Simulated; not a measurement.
## Band extrema and thermoelectric coefficients of TiO2

Aim: where do the bands of TiO2 have their extrema, how heavy are electrons and holes, and what Seebeck coefficient follows?

Main program and level: unnamed code; DFT PBEsol, scalar-relativistic, plane waves, PAW; PAW set soft_1.

### 1. The structure

It takes space group C2/c (No. 15, monoclinic). The conventional cell has a = 5.412 Å, b = 5.413 Å, c = 5.472 Å, α = 90.00°, β = 118.77°, γ = 90.00°. Nearest to Ti lie 6 O at 1.93 to 2.00 Å. Nearest to O lie 3 Ti at 1.93 to 2.00 Å. Farther neighbours and most contacts between anions are not listed.

### 2. A first look on a coarse mesh

A coarse mesh with broad smearing shows cheaply whether there is a gap and how far the cell is from rest. The later settings follow from it.

The input, input.yaml:

```yaml
crystal:
  lattice:
    - [2.706034, -2.706655, 0.0]
    - [2.706034, 2.706655, 0.0]
    - [-2.633531, 0.0, 4.796637]
  atoms:
    - { symbol: Ti, position: [0.13411, 0.86589, 0.25] }
    - { symbol: Ti, position: [0.86589, 0.13411, 0.75] }
    - { symbol: O, position: [0.331221, 0.088755, 0.667149] }
    - { symbol: O, position: [0.668779, 0.911245, 0.332851] }
    - { symbol: O, position: [0.911245, 0.668779, 0.832851] }
    - { symbol: O, position: [0.088755, 0.331221, 0.167149] }
kpoints:
  mp_grid: { grid: [6, 6, 4] }
hamiltonian:
  xc: pbesol
  pseudopotentials: { kind: paw, paw: { folder: soft_1 }, xc_functional: pbe }
scf:
  occupations: { method: gaussian, width: 0.1 }
output:
  forces: true
  stress: true
  eigenvalues: true
basis:
  ecutwfc: 600.0
```

On the command line:

```console
dft run input.yaml --threads 8 --pin off --max-ram 16384MiB --backend cpu --events-out ev --progress --plain --runs-dir out
```

Numbers of over 12 decimals in the logs are rounded to 6 here.

The program printed:

```text
Engine: dft, aarch64-unknown-linux-gnu
Pseudopotentials: kind: paw
Pseudopotential: Ti, paw, valence charge 12, recommended cutoff 420 eV (normal), soft_1/Ti.paw
Pseudopotential: O, paw, valence charge 6, recommended cutoff 420 eV (normal), soft_1/O.paw
Functional definition: PBEsol
  exchange = pbesol_x
  correlation = pbesol_c
Crystal: 6 atoms, lattice volume = 70.264 Å³
Basis set: ecut = 600 eV, 2349 PW (Γ), exchange–correlation on 64×64×90 points (8 copies of the dense FFT grid, shifted against one another)
Bands: 30, of which v1, the nominal top of the filled ones, is band 24 counted from 1 (23 counted from 0)
Symmetry: 4 space group operations
Space group: C2/c (ITA 15), of the structure as read, at distance tolerance 4.1e-5 Å
k-points: 47 of 144
Non-local potential: Ti, projectors of the file, l = 0: 3, l = 1: 2, l = 2: 3, l = 3: 1
Non-local potential: O, projectors of the file, l = 0: 2, l = 1: 2, l = 2: 1
PAW form: soft (Blöchl's): semilocal exchange-correlation on the pseudo side does not see the compensation charge
PAW frozen core: Ti, regenerated for the run's functional, and the local potential with it (the file was generated under x = pbe(κ = 0.804, μ = 0.219515), c = pbe(β = 0.066725))
PAW frozen core: O, regenerated for the run's functional, and the local potential with it (the file was generated under x = pbe(κ = 0.804, μ = 0.219515), c = pbe(β = 0.066725))
PAW one-centre angular grid: Ti, 590 points (default); XC on 64 Gauss nodes
PAW one-centre angular grid: O, 110 points (default); XC on 64 Gauss nodes
Initial density: superposition of atomic densities (chi_scale 0.1, normalization cell, long waves kept (reshape's long-wave potential 0.00 eV rms))
Initial wavefunctions: pseudopotential atomic-orbital guess
Functional: x = pbesol(κ = 0.804, μ = 0.123457), c = pbesol(β = 0.046)
SCF iter   1: F=—  HF=-7199.936504 eV  |F-HF|=—  |Δ(HF+E_count)|=         —  Δρ=4.99e-2  dr2=1.87e0  ethr=3.10e-3  ⟨swp⟩=4.7  Hψ=4931  notcnv=0
preconditioner: auto → Resta (q_TF=auto, 2.560 Å⁻¹)  ε∞=7.9  [insulator: Δε(μ)=2.083 eV  Ē_g=9.519 eV  σ=0.100 eV  W_gap=1.00  n_scr=18 (ndim 8)  ℏωp=25.1 eV  f_vac=0.000  D(μ)=0.00/eV (n_scr^D=0)  ε∞_Penn≈7.9]
SCF iter   2: F=—  HF=-7199.795145 eV  |F-HF|=—  |Δ(HF+E_count)|=   1.41e-1  Δρ=2.99e-2  dr2=7.00e-1  ethr=3.10e-3  ⟨swp⟩=2.0  Hψ=1988  notcnv=0  defer=80
SCF iter   3: F=—  HF=-7199.693178 eV  |F-HF|=—  |Δ(HF+E_count)|=   1.02e-1  Δρ=5.62e-3  dr2=3.96e-2  ethr=1.46e-3  ⟨swp⟩=2.0  Hψ=2090  notcnv=0  defer=80
SCF iter   4: F=—  HF=-7199.699429 eV  |F-HF|=—  |Δ(HF+E_count)|=   6.25e-3  Δρ=2.28e-3  dr2=4.85e-3  ethr=8.25e-5  ⟨swp⟩=2.0  Hψ=1896  notcnv=0  defer=80
SCF iter   5: F=—  HF=-7199.703153 eV  |F-HF|=—  |Δ(HF+E_count)|=   3.72e-3  Δρ=5.50e-4  dr2=1.66e-4  ethr=1.01e-5  ⟨swp⟩=2.0  Hψ=1887  notcnv=0  defer=33
automatic band count: iteration 5 solves 29 bands in place of 30: the levels show a gap, and the empty bands left out lie too high to hold charge; the band table lists the bands solved (type scf.n_extra_bands for more)
SCF iter   6: F=—  HF=-7199.703348 eV  |F-HF|=—  |Δ(HF+E_count)|=   1.96e-4  Δρ=1.36e-4  dr2=1.29e-5  ethr=3.46e-7  ⟨swp⟩=2.0  Hψ=2082  notcnv=0  defer=33
SCF iter   7: F=—  HF=-7199.703371 eV  |F-HF|=—  |Δ(HF+E_count)|=   2.24e-5  Δρ=2.98e-5  dr2=5.97e-7  ethr=2.68e-8  ⟨swp⟩=2.0  Hψ=1988  notcnv=0  defer=33
SCF iter   8: F=-7199.703372 eV  HF=-7199.703372 eV  |F-HF|=6.39e-8  |Δ(HF+E_count)|=   1.26e-6  Δρ=6.38e-6  dr2=3.06e-8  ethr=2.08e-10  ⟨swp⟩=9.0  Hψ=5881  notcnv=0
SCF 1 converged in 8 iterations: F = -7199.703372 eV  dr2 = 3.06e-8
  greatest PAW one-centre occupation: 0.998 electrons in one spin orbital (limit 2), on the Ti atom at site 1 (counted from 0), in its partial waves of l = 0
SCF converged after 8 iterations
Free energy (F): -7199.703372 eV
Harris-Foulkes:  -7199.703372 eV  (|F-HF|=6.39e-8)
Internal energy: -7199.703372 eV  (E = F + TS)
E sigma→0 (E₀):  -7199.703372 eV
Fermi energy:    7.740424 eV
--- Per-component energies (eV) ---
  E_band       = -480.408862
  E_kinetic    = 1224.768620
  E_local      = -3715.669390  (includes V_loc(G=0)·N_el)
  E_nonlocal   = 326.615836
  E_hartree    = 1423.645345
  E_xc         = -513.137420
  E_vxc        = -652.625490  (∫ρ·V_xc dr)
  E_paw        = -2656.273362  (= ΣΔE_a)
  E_vpaw       = -510.787053  (= ΣTr[D̂ρ^β])
  E_aug_tail   = 0.000739  (compensation charges beyond the density's cutoff)
  E_ewald      = -3290.073663
  E_core_change = 0.419921  (= ΣΔE_core)
  E_smearing   = -0.000000  (= −TS)
  E_closure    = -0.000000  (closes the sum)
  Σ components = -7199.703372   (vs F -7199.703372, Δ=0.00e0)
--- Forces (eV/Å), atoms counted from 1 ---
  atom   1  Ti     0.00000000     0.04944369     0.00000000
  atom   2  Ti     0.00000000    -0.04944369     0.00000000
  atom   3  O      0.01518941    -0.04461466    -0.23178992
  atom   4  O     -0.01518941     0.04461466     0.23178992
  atom   5  O     -0.01518941    -0.04461466     0.23178992
  atom   6  O      0.01518941     0.04461466    -0.23178992
  max |Σ_I F_I| component: 6.94e-18 eV/Å
--- Stress (GPa, compression-positive) ---
       -7.573228       0.000000      -0.381687
        0.000000      -7.605390       0.000000
       -0.381687       0.000000      -7.363371
  P = ⅓ Tr σ = -7.5140 GPa (-75.140 kbar)
--- Band table (eV; the first three rows and the last of 47) ---
  k-point 0: bands = [... 20 lower, 5.9658, 6.0114, 6.2849, 6.2906, 8.7575, 9.4888, 10.5310, 10.5400, ... 1 higher]
  k-point 1: bands = [... 20 lower, 5.6733, 5.6907, 6.4979, 6.5004, 8.8579, 9.3745, 10.3977, 10.4096, ... 1 higher]
  k-point 2: bands = [... 20 lower, 5.4804, 5.4804, 6.6026, 6.6026, 9.1094, 9.1094, 10.3592, 10.3592, ... 1 higher]
  k-point 46: bands = [... 20 lower, 4.6994, 4.6994, 6.7019, 6.7019, 9.9641, 9.9641, 10.4249, 10.4249, ... 1 higher]
```

Elapsed: 1.2 s, on 8 threads of Arm Neoverse V2, shared host; peak memory 0.56 GiB; 7.9 s of CPU time.

The column dr2 measures how far the density is from self-consistency, as an energy; F and HF (Harris–Foulkes) agree once it is small.

A gap read on the k-mesh alone can miss the band edges.

Numbers from this step:

- free energy: -7199.7034 eV
- pressure: -7.514 GPa
- energy per atom: -1199.9506 eV
- volume per atom: 11.71 Å³/atom
- VBM k: -0.5, -0.5, 0
- CBM k: 0, 0, 0
- gap on the ground-state mesh: 2.035 eV
- direct gap on the ground-state mesh: 2.358 eV

Force by atom:

```tsv
atom	x (eV/Å)	y (eV/Å)	z (eV/Å)	size
Ti1	0.000	0.049	0.000	0.049
Ti2	0.000	-0.049	0.000	0.049
O3	0.015	-0.045	-0.232	0.237
O4	-0.015	0.045	0.232	0.237
O5	-0.015	-0.045	0.232	0.237
O6	0.015	0.045	-0.232	0.237
```

The cell starts stretched (-7.5 GPa), and the mesh shows a gap of 2.03 eV.

### 3. Relaxation

Gaps and masses hang on the geometry, which is therefore relaxed at this level first.

input.yaml, the sections that differ from step 2:

```yaml
kpoints:
  mp_grid: { grid: [6, 6, 6] }
scf:
  occupations: { method: gaussian, width: 0.02 }
output:
  forces: true
  stress: true
  eigenvalues: true
  write_density: true
  write_potential: true
  elf: true
  volumetric_format: npy
relax:
  adjacent_minimum: "off"
  f_tol: 0.005
  max_steps: 80
  cell: { stress_tol: 0.05 }
# crystal, hamiltonian, basis: as in step 2
```

The program printed:

```text
[...]
Crystal: 6 atoms, lattice volume = 70.264 Å³
Basis set: ecut = 600 eV, 2349 PW (Γ), exchange–correlation on 64×64×90 points (8 copies of the dense FFT grid, shifted against one another)
Bands: 30, of which v1, the nominal top of the filled ones, is band 24 counted from 1 (23 counted from 0)
Symmetry: 4 space group operations
[...]
k-points: 68 of 216
[...]
SCF iter   1: F=—  HF=-7199.936594 eV  |F-HF|=—  |Δ(HF+E_count)|=         —  Δρ=4.99e-2  dr2=1.87e0  ethr=3.10e-3  ⟨swp⟩=5.7  Hψ=7347  notcnv=0
[...]
SCF iter   8: F=-7199.703375 eV  HF=-7199.703374 eV  |F-HF|=6.39e-8  |Δ(HF+E_count)|=   1.25e-6  Δρ=6.35e-6  dr2=3.07e-8  ethr=2.08e-10  ⟨swp⟩=14.0  Hψ=14417  notcnv=0
SCF 1 converged in 8 iterations: F = -7199.703375 eV  dr2 = 3.07e-8
[...]
relax step   1: F+E_penalty+E_count = -7199.70337456 eV  Δ(F+E_penalty+E_count) = +0.000e0 eV  max|allowed force component| = 2.318e-1 eV/Å  Δτ_max = 0.0000 Å  P = -7.514 GPa  Ω = 70.264 Å³  (8 SCF iters, dr2 threshold 1.00e-7 eV, accepted)
Crystal: 6 atoms, lattice volume = 68.556 Å³
Basis set: ecut = 600 eV, 2295 PW (Γ), exchange–correlation on 64×64×90 points (8 copies of the dense FFT grid, shifted against one another)
[...]
iter 1 solved again at ethr=2.45e-5 eV; its pass at ethr=3.10e-3 eV (dr2=1.18e-2 eV) is discarded
[...]
SCF iter   6: F=-7199.760623 eV  HF=-7199.760623 eV  |F-HF|=5.68e-7  |Δ(HF+E_count)|=   1.16e-5  Δρ=2.04e-5  dr2=4.00e-7  ethr=1.25e-9  ⟨swp⟩=7.2  Hψ=14548  notcnv=0
SCF 2 converged in 6 iterations: F = -7199.760623 eV  dr2 = 4.00e-7
relax step   2: F+E_penalty+E_count = -7199.76062315 eV  Δ(F+E_penalty+E_count) = -5.725e-2 eV  max|allowed force component| = 7.577e-2 eV/Å  Δτ_max = 0.0055 Å  P = -2.381 GPa  Ω = 68.556 Å³  energy of the carried Pulay correction = +1.842e-4 eV  (6 SCF iters, dr2 threshold 6.00e-7 eV, accepted)
Crystal: 6 atoms, lattice volume = 67.787 Å³
Basis set: ecut = 600 eV, 2275 PW (Γ), exchange–correlation on 64×64×90 points (8 copies of the dense FFT grid, shifted against one another)
[...]
SCF iter   5: F=-7199.767886 eV  HF=-7199.767886 eV  |F-HF|=3.59e-7  |Δ(HF+E_count)|=   6.41e-6  Δρ=3.94e-5  dr2=4.56e-7  ethr=1.25e-9  ⟨swp⟩=7.9  Hψ=15062  notcnv=0
SCF 3 converged in 5 iterations: F = -7199.767886 eV  dr2 = 4.56e-7
relax step   3: F+E_penalty+E_count = -7199.76788587 eV  Δ(F+E_penalty+E_count) = -7.263e-3 eV  max|allowed force component| = 8.536e-2 eV/Å  Δτ_max = 0.0062 Å  P = +0.234 GPa  Ω = 67.787 Å³  energy of the carried Pulay correction = +2.688e-4 eV  (5 SCF iters, dr2 threshold 6.00e-7 eV, accepted)
[...]
relax step   4: F+E_penalty+E_count = -7199.77066415 eV  Δ(F+E_penalty+E_count) = -2.778e-3 eV  max|allowed force component| = 3.803e-2 eV/Å  Δτ_max = 0.0229 Å  P = +0.102 GPa  Ω = 67.824 Å³  energy of the carried Pulay correction = +2.646e-4 eV  (7 SCF iters, dr2 threshold 6.00e-7 eV, accepted)
[...]
relax step   5: F+E_penalty+E_count = -7199.77132717 eV  Δ(F+E_penalty+E_count) = -6.630e-4 eV  max|allowed force component| = 1.602e-2 eV/Å  Δτ_max = 0.0136 Å  P = -0.014 GPa  Ω = 67.929 Å³  energy of the carried Pulay correction = +2.530e-4 eV  (6 SCF iters, dr2 threshold 3.38e-7 eV, accepted)
[...]
relax step   6: F+E_penalty+E_count = -7199.77136867 eV  Δ(F+E_penalty+E_count) = -4.151e-5 eV  max|allowed force component| = 4.920e-3 eV/Å  Δτ_max = 0.0016 Å  P = +0.006 GPa  Ω = 67.898 Å³  energy of the carried Pulay correction = +2.564e-4 eV  (5 SCF iters, dr2 threshold 2.72e-8 eV, accepted)
[...]
relax step   7: F+E_penalty+E_count = -7199.77137349 eV  Δ(F+E_penalty+E_count) = -4.815e-6 eV  max|allowed force component| = 6.239e-5 eV/Å  Δτ_max = 0.0002 Å  P = -0.001 GPa  Ω = 67.902 Å³  energy of the carried Pulay correction = +2.560e-4 eV  (4 SCF iters, dr2 threshold 7.91e-9 eV, accepted)
[...]
SCF iter   5: F=-7199.771139 eV  HF=-7199.771139 eV  |F-HF|=9.09e-12  |Δ(HF+E_count)|=  1.22e-10  Δρ=1.97e-7  dr2=4.39e-12  ethr=1.00e-12  ⟨swp⟩=4.4  Hψ=9950  notcnv=0
SCF 8 converged in 5 iterations: F = -7199.771139 eV  dr2 = 4.39e-12
relax step   8: F+E_penalty+E_count = -7199.77113880 eV  Δ(F+E_penalty+E_count) = +2.347e-4 eV  max|allowed force component| = 7.552e-5 eV/Å  Δτ_max = 0.0000 Å  P = -0.002 GPa  Ω = 67.902 Å³  stress off target by 3.62e-3 GPa  SCF on the basis re-selected at this cell (its energy is not comparable with the rows above)  (5 SCF iters)
basis re-selected at this cell: Δ(F+E_penalty+E_count) = +2.347e-4 eV, ΔP = -0.002 GPa vs the last step (what re-selecting the basis moved, of the pressure what is left beyond the Pulay correction that the steps carried, after the strain that the cell walked since its last selection, with what the two solves' SCF thresholds leave and, on support functions, any second-order correction that the steps lacked; it is no m [...]
SCF converged after 5 iterations
Free energy (F): -7199.771139 eV
[...]
Internal energy: -7199.771139 eV  (E = F + TS)
E sigma→0 (E₀):  -7199.771139 eV
Fermi energy:    8.214213 eV
[...]
--- Forces (eV/Å), atoms counted from 1 ---
  atom   1  Ti     0.00000000    -0.00000929     0.00000000
  atom   2  Ti    -0.00000000     0.00000929    -0.00000000
  atom   3  O     -0.00007552     0.00000258    -0.00001640
  atom   4  O      0.00007552    -0.00000258     0.00001640
  atom   5  O      0.00007552     0.00000258     0.00001640
  atom   6  O     -0.00007552    -0.00000258    -0.00001640
  max |Σ_I F_I| component: 0.00e0 eV/Å
--- Stress (GPa, compression-positive) ---
       -0.003020       0.000000      -0.001351
        0.000000      -0.002958      -0.000000
       -0.001351      -0.000000      -0.000596
  P = ⅓ Tr σ = -0.0022 GPa (-0.022 kbar)
--- Band table (eV; the first three rows and the last of 68) ---
  k-point 0: bands = [... 20 lower, 6.4102, 6.4102, 6.7135, 6.7135, 9.2956, 10.0437, 11.2470, 11.2470, ... 2 higher]
  k-point 1: bands = [... 20 lower, 6.2275, 6.2275, 6.8653, 6.8654, 9.3425, 9.9900, 11.1147, 11.1147, ... 2 higher]
  k-point 2: bands = [... 20 lower, 6.0053, 6.0053, 7.0208, 7.0208, 9.4729, 9.8463, 11.0267, 11.0267, ... 2 higher]
  k-point 67: bands = [... 20 lower, 5.0909, 5.0909, 7.1325, 7.1325, 10.5361, 10.5361, 11.0319, 11.0319, ... 2 higher]
--- Relaxed structure (7 steps of the walk, 7 accepted, 1 SCFs on fresh bases) ---
  F+E_penalty+E_count = -7199.77113880 eV   max|allowed force component| = 7.552e-5 eV/Å   (the final SCF, on the basis selected at the relaxed cell)
  cell:  # Å, volume = 67.9021 Å³
    - [2.665440, -2.665514, -0.019986]
    - [2.665440, 2.665514, -0.019986]
    - [-2.629451, 0.0, 4.798347]
  atoms:
    - { symbol: Ti, position: [0.125006, 0.874994, 0.25] }
    - { symbol: Ti, position: [0.874994, 0.125006, 0.75] }
    - { symbol: O, position: [0.332451, 0.082471, 0.664910] }
    - { symbol: O, position: [0.667549, 0.917529, 0.335090] }
    - { symbol: O, position: [0.917529, 0.667549, 0.835090] }
    - { symbol: O, position: [0.082471, 0.332451, 0.164910] }
```

The job ended after 14 s (8 threads; peak memory 0.65 GiB; 1.7 min of CPU time).

The steps of the relaxation:

```tsv
step	energy less that of the first step (eV)	largest force component (eV/Å)	pressure (GPa)	volume (Å³)
1	0.0000	0.2318	-7.51	70.26
2	-0.0572	0.0758	-2.38	68.56
3	-0.0645	0.0854	0.23	67.79
4	-0.0673	0.0380	0.10	67.82
5	-0.0680	0.0160	-0.01	67.93
6	-0.0680	0.0049	0.01	67.90
7	-0.0680	0.0001	0.00	67.90
8*	-0.0678	0.0001	0.00	67.90
```

Relaxation steps marked * repeat the geometry before them on a plane-wave basis chosen anew for their cell, so energy and pressure can jump there.

The run keeps the 4 symmetry operations that it works with, so distortions that break them were not tested.

```tsv
cell as run	before	after	change
a (Å)	3.827	3.770	-1.5 %
b (Å)	3.827	3.770	-1.5 %
c (Å)	5.472	5.472	-0.0 %
α (°)	109.89	110.15	+0.2 %
β (°)	109.89	110.15	+0.2 %
γ (°)	90.01	90.00	-0.0 %
volume (Å³/atom)	11.71	11.32	-3.4 %
```

The atoms that moved most (Å, as changes of fractional coordinates times the final cell):

```tsv
atom	dx	dy	dz	length
Ti1	0.000	0.049	0.000	0.049
Ti2	0.000	-0.049	0.000	0.049
O5	0.008	-0.020	0.011	0.024
O3	-0.008	-0.020	-0.011	0.024
O6	-0.008	0.020	-0.011	0.024
O4	0.008	0.020	0.011	0.024
```

This step gave:

```
free energy                         : -7199.7711 eV
pressure                            : -0.002191 GPa
energy per atom                     : -1199.9619 eV
volume per atom                     : 11.32 Å³/atom
gap on the ground-state mesh        : 2.163 eV
direct gap on the ground-state mesh : 2.452 eV
```

Valence density in the ac plane of the conventional cell at fractional y = 0.125, with atoms of Ti and O within 0.2 Å of it. It is the smooth field of the valence electrons, not physical close to the nuclei.

Ten even steps from '0' (0 e/Å³) to '9' (11 e/Å³), each cell a mean:
```
000000000000000
221000000000000
751000000000003
951000000000028
610000000000037
100000000000012
000000000000000
000000000000010
000000000002320
000000000015630
000110000025410
002541000011100
015630000000000
013310000000000
001000000000000
```
Columns run along a (5.3 Å), rows up along c (5.5 Å), edges of the conventional cell, whose origin can differ from the input's. Atoms in or near the plane, at fractional coordinates: Ti at (0.00, 0.75), O at (0.79, 0.34), O at (0.21, 0.16).

ELF in the ac plane of the conventional cell at fractional y = 0.125, with atoms of Ti and O within 0.2 Å of it. It is the smooth field of the valence electrons, not physical close to the nuclei.

Values, 15 rows by 15 columns, each cell a mean:
```
0.20 0.28 0.24 0.15 0.09 0.08 0.07 0.03 0.01 0.01 0.02 0.05 0.08 0.07 0.10
0.50 0.56 0.35 0.09 0.08 0.10 0.07 0.03 0.01 0.01 0.04 0.09 0.09 0.07 0.24
0.72 0.73 0.49 0.11 0.08 0.08 0.04 0.01 0.01 0.02 0.06 0.09 0.08 0.27 0.64
0.64 0.70 0.37 0.08 0.07 0.05 0.02 0.01 0.01 0.03 0.06 0.07 0.16 0.59 0.69
0.71 0.49 0.13 0.08 0.07 0.04 0.01 0.01 0.02 0.06 0.08 0.07 0.26 0.68 0.73
0.40 0.13 0.08 0.10 0.07 0.03 0.01 0.01 0.04 0.09 0.09 0.06 0.20 0.52 0.59
0.14 0.07 0.08 0.07 0.04 0.02 0.01 0.02 0.05 0.08 0.08 0.11 0.19 0.28 0.26
0.35 0.12 0.05 0.04 0.04 0.05 0.04 0.03 0.04 0.09 0.24 0.50 0.66 0.69 0.61
0.42 0.10 0.06 0.16 0.30 0.33 0.20 0.07 0.06 0.26 0.61 0.75 0.71 0.77 0.76
0.27 0.09 0.28 0.57 0.69 0.66 0.43 0.11 0.13 0.51 0.77 0.59 0.48 0.74 0.71
0.12 0.29 0.67 0.79 0.81 0.79 0.51 0.12 0.22 0.67 0.79 0.62 0.67 0.77 0.45
0.23 0.65 0.76 0.62 0.72 0.78 0.44 0.10 0.29 0.70 0.81 0.80 0.77 0.51 0.15
0.52 0.78 0.60 0.46 0.72 0.70 0.28 0.07 0.26 0.60 0.71 0.66 0.45 0.15 0.12
0.64 0.79 0.72 0.72 0.72 0.45 0.12 0.05 0.13 0.30 0.35 0.25 0.11 0.06 0.23
0.53 0.69 0.71 0.63 0.40 0.15 0.06 0.03 0.04 0.06 0.06 0.04 0.04 0.07 0.22
```
Columns run along a (5.3 Å), rows up along c (5.5 Å), edges of the conventional cell, whose origin can differ from the input's. Atoms in or near the plane, at fractional coordinates: Ti at (0.00, 0.75), O at (0.79, 0.34), O at (0.21, 0.16).

Electrostatic potential energy in the ac plane of the conventional cell at fractional y = 0.125, with atoms of Ti and O within 0.2 Å of it. With pseudopotentials it is smooth inside the atoms' cores, unlike the true potential.

Ten even steps from '_' (-35 eV) to '@' (14 eV), each cell a mean:
```
##****##%%@@@@@@@@@@@@@@@@@@%%
::..--**%%@@@@@@@@@@@@@@@@##++
____::**@@@@@@@@@@@@@@@@%%==..
____--##@@@@@@@@@@@@@@%%**..__
__::**@@@@@@@@@@@@@@@@%%==____
--**%%@@@@@@@@@@@@@@@@%%++::..
##%%@@@@@@@@@@@@@@@@@@%%##++**
@@@@@@@@@@@@@@@@@@@@@@%%****%%
@@@@@@@@@@@@@@@@@@@@%%==..::##
@@@@@@@@@@@@@@@@@@%%++____::##
@@@@%%++==##@@@@@@%%--__..++%%
@@%%--__..++%%@@@@%%++==**%%@@
%%++____::##@@@@@@@@@@@@@@@@@@
%%==..::**@@@@@@@@@@@@@@@@@@@@
%%##++##@@@@@@@@@@@@@@@@@@@@@@
```
Columns run along a (5.3 Å; values clipped at the 3rd and 97th percentile), rows up along c (5.5 Å), edges of the conventional cell, whose origin can differ from the input's. Atoms in or near the plane, at fractional coordinates: Ti at (0.00, 0.75), O at (0.79, 0.34), O at (0.21, 0.16).

(Continued in part 2 of 2.)

[Launcher and loader lines and one remark on files are left out of these logs.]

[Logs are printed without paths, hosts, clocks, repeated set-up lines and the standing remarks that a program may print on its own settings, such as how far it seeks lower states.]

[Hosts, paths, dates, database ids (printed as entryN), source tags and the programs' standing remarks are cut or masked in the printed files.]
